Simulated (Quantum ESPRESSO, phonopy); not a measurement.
# BP: highest at Gamma without the LO-TO term against volume, fitted and tested on a withheld row

System: BP, 1 B and 1 P in the cell, space group F-43m. From the study “BP (F-43m): a volume series of phonon spectra”.

Method: DFT PBE+D3(BJ), scalar-relativistic, plane waves, GBRV ultrasoft pseudopotentials (Quantum ESPRESSO 7.5). Settings shared by all rows: cutoff 40 Ry. The supercell is 7.9 Å across at its narrowest and was not tested against a larger one: only its own wavevectors are exact, and acoustic branches between them, with the entropy at low temperature, can be off.

Results; the value marked ? is withheld:

```
volume (Å³/atom)  highest at Gamma without the LO-TO term (cm⁻¹)
          11.089                                          847.44
          11.261                                          834.64
          11.432                                          822.19
          11.604                                               ?
          11.775                                          798.19
          12.004                                          782.43
```

**Question.** Fit the rows given and predict the highest at Gamma without the LO-TO term at volume = 11.604 Å³/atom.

**Law.** A mode with a constant Grüneisen parameter γ obeys ln ω = const − γ ln V, a straight line in u = ln(V/11.604). In symbols, ln ω = c0 + c1 u, with highest at Gamma without the LO-TO term in cm⁻¹.

**Fit.** Least squares on 5 rows: the means are -0.0083628 for u and 6.70518 for ln ω; the sums about the means are Sxx = 0.00419689 and Sxy = -0.00422162. So c1 = Sxy/Sxx = -1.0059 and c0 = 6.70518 − c1 × (-0.0083628) = 6.69677.

```
volume (Å³/atom)          u    ln ω  computed      fit  computed − fit
          11.089  -0.045396  6.7422    847.44  847.621          -0.181
          11.261  -0.030004  6.7270    834.64  834.599           0.041
          11.432  -0.014933  6.7120    822.19  822.042           0.148
          11.775   0.014629  6.6823    798.19  797.957           0.233
          12.004    0.03389  6.6624    782.43  782.646          -0.216
```

The slope gives γ = −c1 = 1.01: the frequency falls as the cell expands.

**Prediction.** At volume = 11.604 Å³/atom, u = 0, the fit gives ln ω = 6.6968, so the law predicts 809.786 cm⁻¹. The computed value is 810.04 cm⁻¹, 0.254 above the prediction (under 0.1 % of it). The row lies between fitted rows, so this is an interpolation.

Measured cost of this study's runs, whether or not they are used above (PBE+D3(BJ), BP, cutoff 40 Ry), on shared hosts:

| program | run | atoms | k-mesh | supercell | hardware | runs | wall time |
| --- | --- | --- | --- | --- | --- | --- | --- |
| Quantum ESPRESSO's pw.x | SCF | 2 | 6×6×6 | – | 8 MPI ranks of Arm Neoverse V2 | 1 | 1.2 s |
| Quantum ESPRESSO's pw.x | cell relaxation | 2 | 10×10×10 | – | 8 MPI ranks of Arm Neoverse V2 | 1 | 3.8 s |
| Quantum ESPRESSO's pw.x | SCF | 2 | 12×12×12 | – | 8 MPI ranks of Arm Neoverse V2 | 6 | 1.7 to 1.8 s each |
| Quantum ESPRESSO's d3hess.x | Hessian of the dispersion term | 2 | 12×12×12 | – | 1 thread of Arm Neoverse V2 | 6 | 1.9 to 2.1 s each |
| Quantum ESPRESSO's ph.x | phonons by linear response | 2 | 12×12×12 | – | 8 MPI ranks of Arm Neoverse V2 | 6 | 14 to 15 s each |
| Quantum ESPRESSO's pw.x | SCF | 54 in the unit cell | 3×3×3 | 3×3×3 | 4 MPI ranks of Arm Neoverse V2 | 7 | 8.3 to 12 min each |

Each time is that of one step. Some steps read the files of earlier runs, which need not all be listed here.

[Logs are printed without paths, hosts, clocks, repeated set-up lines and the standing remarks that a program may print on its own settings, such as how far it seeks lower states.]

[Hosts, paths, dates, database ids (printed as entryN), source tags and the programs' standing remarks are cut or masked in the printed files.]

[A step with changed settings may run another functional than the one named; its input shows which.]
